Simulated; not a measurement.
# ZnO (P6_3mc): Li_Zn-H, q = 0, part 3 of 3

One charge state (0) of a complex in ZnO (P6_3mc), run in a cell of 96 host atoms with 1 Li put on a site of the host and 1 H added.

Plane-wave PAW DFT, PBE; relaxation and single points of a defect supercell.

So far. Step 2 (Geometry, PBE): Neighbours of the added atoms: H97: O12 0.97, Li52 2.02, Zn3 2.48 Å.

## Step 4: A twin run

Level of this step: plane-wave DFT, PBE; single point of a neutral defect supercell on the structure relaxed with PBE, settings changed.

A result that moves with a numerical setting isn't converged in it, so settings are changed against the first run's last step.

q0_M2.try0/input.yaml

```yaml
crystal:
  lattice:
    - [9.83804582, 5.67999829, 0.0]
    - [-9.83804572, 5.67999846, 0.0]
    - [0.0, 0.0, 10.58613899]
  atoms:
    - { symbol: Zn, position: [-0.00216221, 0.16540305, 0.24867457] }
    - { symbol: Zn, position: [0.1665309, -0.0006667, 0.24919183] }
[... 3 atom lines left out ...]
    - { symbol: Zn, position: [0.33790169, 0.00446914, 0.49971179] }
[... 5 atom lines left out ...]
    - { symbol: O, position: [0.31640421, 0.33283365, 0.43111349] }
[... 2 atom lines left out ...]
    - { symbol: Zn, position: [0.33787648, 0.33288693, 0.74769021] }
[... 33 atom lines left out ...]
    - { symbol: Zn, position: [0.50025129, 0.16792571, 0.25494531] }
[... 2 atom lines left out ...]
    - { symbol: Li, position: [0.56394764, 0.33294238, 0.5267147] }
[... 5 atom lines left out ...]
    - { symbol: O, position: [0.50295137, 0.16739875, 0.44122356] }
[... 8 atom lines left out ...]
    - { symbol: O, position: [0.5023876, 0.33289806, 0.6913727] }
[... 6 atom lines left out ...]
    - { symbol: Zn, position: [0.66521408, 0.49785529, 0.25494142] }
[... 2 atom lines left out ...]
    - { symbol: Zn, position: [0.66633845, 0.66133042, 0.4997205] }
[... 5 atom lines left out ...]
    - { symbol: O, position: [0.66851561, 0.49844469, 0.44121238] }
[... 2 atom lines left out ...]
    - { symbol: Zn, position: [0.66574896, 0.49931917, 0.75057798] }
[... 10 atom lines left out ...]
    - { symbol: H, position: [0.39823032, 0.33267828, 0.45748057] }
  host:
    repeats: [2, 2, 2]
    atoms:
      - { symbol: Zn, position: [0.0, 0.33333333, 0.49844904] }
      - { symbol: Zn, position: [0.33333333, 0.0, 0.49844904] }
      # ... 10 more atoms of the perfect host
basis:
  ecutwfc: 420
  xc_grid: 2
hamiltonian:
  xc: pbe
kpoints:
  mp_grid: { grid: [1, 1, 1] }
magnetization:
  spin_polarized: true
  initial_magnetization: 2
  spin_locking: { lock_magnetization: hard }
scf:
  occupations: { method: methfessel_paxton, width: 0.3 }
  max_iter: 80
output:
  forces: true
  eigenvalues: true
  charged_corrections:
    epsilon: [5.21, 5.21, 5.27]
    static_epsilon: [10.55, 10.55, 11.59]
    defect_position: [0.5, 0.333333, 0.499225]
```

Run with:

```console
$ dft run input.yaml --threads 4 --pin off --max-ram 14131MiB --backend cpu --events-out ev --progress --plain --runs-dir out
```

Numbers of over 12 decimals in the logs are rounded to 6 here.

Output:

```text
[...]
band count auto-derived: 527 (N_el = 856.0; filled up to band 429; 526 by the electrons, moments and atoms)
[...]
Crystal: 97 atoms, lattice volume = 1183.109 Å³
Basis set: ecut = 420 eV, 23045 PW (Γ), exchange–correlation on 160×160×144 points (8 copies of the dense FFT grid, shifted against one another)
Bands: 527, of which v1, the nominal top of the filled ones, is band 428 counted from 1 (427 counted from 0)
Symmetry: 1 space group operations
[...]
k-points: 1
[...]
Starting moments: Σ|m| = 2 μB on 97 of 97 sites
[...]
SCF iter   1: F=—  HF=-183493.145849 eV  |F-HF|=—  |Δ(HF+E_count)|=         —  Δρ=5.20e-2 (↑4.89e-2 ↓5.20e-2)  dr2=6.64e1  dr2_m=3.20e-2  M=2.000 μB ∫|m|=2.000 μB  β_m=0.30  ethr=3.10e-3  ⟨swp⟩=5.0  Hψ=4254  notcnv=0
[...]
spin=Collinear: Resta preconditioning applied to the charge; magnetization (m = ρ↑ − ρ↓) channel mixes plain (no charge-response kernel on spin).
SCF iter   2: F=—  HF=-183476.693054 eV  |F-HF|=—  |Δ(HF+E_count)|=    1.65e1  S|Δr|=    0.00e0  Δρ=2.77e-2 (↑2.58e-2 ↓2.77e-2)  dr2=2.12e1  dr2_m=1.21e-2  M=2.000 μB ∫|m|=2.000 μB  β_m=0.43  ethr=3.10e-3  ⟨swp⟩=2.0  Hψ=1990  notcnv=0  defer=180
[...]
SCF iter  14: F=-183469.758618 eV  HF=-183469.758618 eV  |F-HF|=4.02e-9  |Δ(HF+E_count)|=   1.56e-8  S|Δr|=    0.00e0  Δρ=1.03e-6 (↑9.55e-7 ↓1.03e-6)  dr2=5.32e-8  dr2_m=1.23e-10  M=2.000 μB ∫|m|=2.000 μB  ethr=1.17e-11  ⟨swp⟩=4.0  Hψ=3515  notcnv=0
SCF 1 converged in 14 iterations: F = -183469.758618 eV  dr2 = 5.32e-8
[...]
this state was not tested for a lower state beside it, because cold or Methfessel-Paxton smearing, or corrected tetrahedra, fill the levels in a way that the test cannot read (fill_not_monotonic; see scf.lower_state_search)
SCF converged after 14 iterations
Magnetization: 2.0000 μB (429.0000 up, 427.0000 down)
Absolute magnetization: 2.0013 μB (∫|ρ↑−ρ↓|, with the PAW one-centre terms)
[...]
Per-site moments (μB) at R_I (Å): [(0.00701993, 0.822252), (0.00736575, 0.822020), (0.00557812, 0.811980), [... 94 left out ...]
Free energy (F): -183469.758618 eV
[...]
Internal energy: -183469.784615 eV  (E = F + TS)
E sigma→0 (E₀):  -183469.765117 eV
Entropy (-TS):   0.025997 eV (0.268 meV/atom)
Fermi energy:    6.991728 (↑ 8.658222, ↓ 6.604359) eV
Step filling:    the computed levels leave a gap of 2.5695 eV = 8.6 smearing widths at the electron count (spin ↑); [...]
[...]
--- Forces (eV/Å), atoms counted from 1 ---
  atom   1  Zn     0.00148393     0.00217381     0.00479187
  atom   2  Zn    -0.00184140     0.00268850     0.00575386
  [... 9 atoms left out ...]
  atom  12  O     -0.00099643    -0.00038816    -0.00479924
  [... 2 atoms left out ...]
  atom  15  Zn     0.00144680     0.00065341     0.00562835
  [... 33 atoms left out ...]
  atom  49  Zn    -0.00340252     0.00089968     0.00710797
  [... 2 atoms left out ...]
  atom  52  Li    -0.00020065    -0.00040337    -0.00541391
  [... 5 atoms left out ...]
  atom  58  O     -0.00144616    -0.00066600    -0.00600583
  [... 8 atoms left out ...]
  atom  67  O      0.00220221     0.00103810     0.00039837
  [... 6 atoms left out ...]
  atom  74  Zn    -0.00076725    -0.00314114     0.00715033
  [... 2 atoms left out ...]
  atom  77  Zn     0.00210997    -0.00093085     0.00772230
  [... 5 atoms left out ...]
  atom  83  O     -0.00123384    -0.00094700    -0.00604350
  [... 13 atoms left out ...]
  atom  97  H      0.00238765     0.00195142    -0.00036629
  max |Σ_I F_I| component: 3.33e-5 eV/Å
--- Band table (eV) ---
[...]
```

Wall time 82 s (4 threads of Arm Neoverse V1, shared host); peak memory 3.2 GiB.

Reading the cycles: dr2 is the Hartree energy of the density residual (eV), the measure of convergence; HF is the Harris–Foulkes estimate of the energy, which meets the free energy F at convergence.

The run converged with other settings, drawn as a test and not checked for convergence; the results below rest on the first set.

What was changed: scf.occupations.method = "methfessel_paxton" (was "fermi_dirac") and scf.occupations.width = 0.3 (was 0.01).

Its energy stands 0.049 eV below that of the sound run, in free energy, which holds the smearing's entropy term.

From the caveats of place-levels on the PBE run of this state at the zone centre alone, each cut to its opening words:

- charge 0 (2 μB): its only k-point is the zone centre, where a defect's energies can be off by tenths of an eV or more
- charge 0 (2 μB): its displacements don't fall off away from the defect: farther atoms stand 0.015 Å off the host's places
- charge 0 (2 μB): its moments are held at its close (magnetization.spin_locking), by a field of 0.390 eV a Bohr magneton, and its energy and levels are of the state that this [...]

## Step 5: Outcome

* charge: 0
* total moment: 2.00 μB, locked in the input
* energy over the lowest state of this charge, uncorrected: 0.78 eV
* energy gained in the first finished relaxation of this state as set up: 5.03 eV, from the start as set up
* largest displacement from the places given at the start: 0.78 Å
* atoms nearest to the centre: Li 0.78, H 1.23, O 1.99, O 2.00, O 2.03, O 2.20 Å
* states at the filling edge: filled in part

At charge 0 the cell relaxes by 5.03 eV from its start (a figure that depends in part on that start) in its first finished relaxation; after the last one (PBE) atoms stand up to 0.78 Å from the places given at the start. place-levels (PBE) holds charge 0 at 0 μB (lowest) and 2 μB (0.78 eV over the lowest). Another run of this charge, with another spin or start, lies 0.78 eV lower under PBE at the zone centre alone, so this is not the ground state. The energy fell by 5.032 eV from the randomly displaced start; against the sites as typed, Li52 ends farthest off, by 0.78 Å, once the mean shift is taken out. Under PBE at the zone centre alone, some levels at the filling edge are filled in part, under a smearing of 0.01 eV. Under PBE the spin or a carrier reads as spread out; as far as it is, those hyperfine couplings shrink as the cell grows and aren't those of a centre alone. What this leaves open: sampling at the zone centre alone can move energies of charged and open-shell states by tenths of an eV or more in cells of this size; PBE makes the gap too small and tends to spread out bound carriers.

[Logs are printed without paths, hosts, clocks, repeated set-up lines and the standing remarks that a program may print on its own settings, such as how far it seeks lower states.]

[Hosts, paths, dates, database ids (printed as entryN), source tags and the programs' standing remarks are cut or masked in the printed files.]

[A defect's name tells the site on which it was built; relaxed atoms can leave that site.]

[For some hosts the program warned that the k-mesh of the response run may be too coarse for force constants and the static dielectric constant; such warnings are not shown here.]
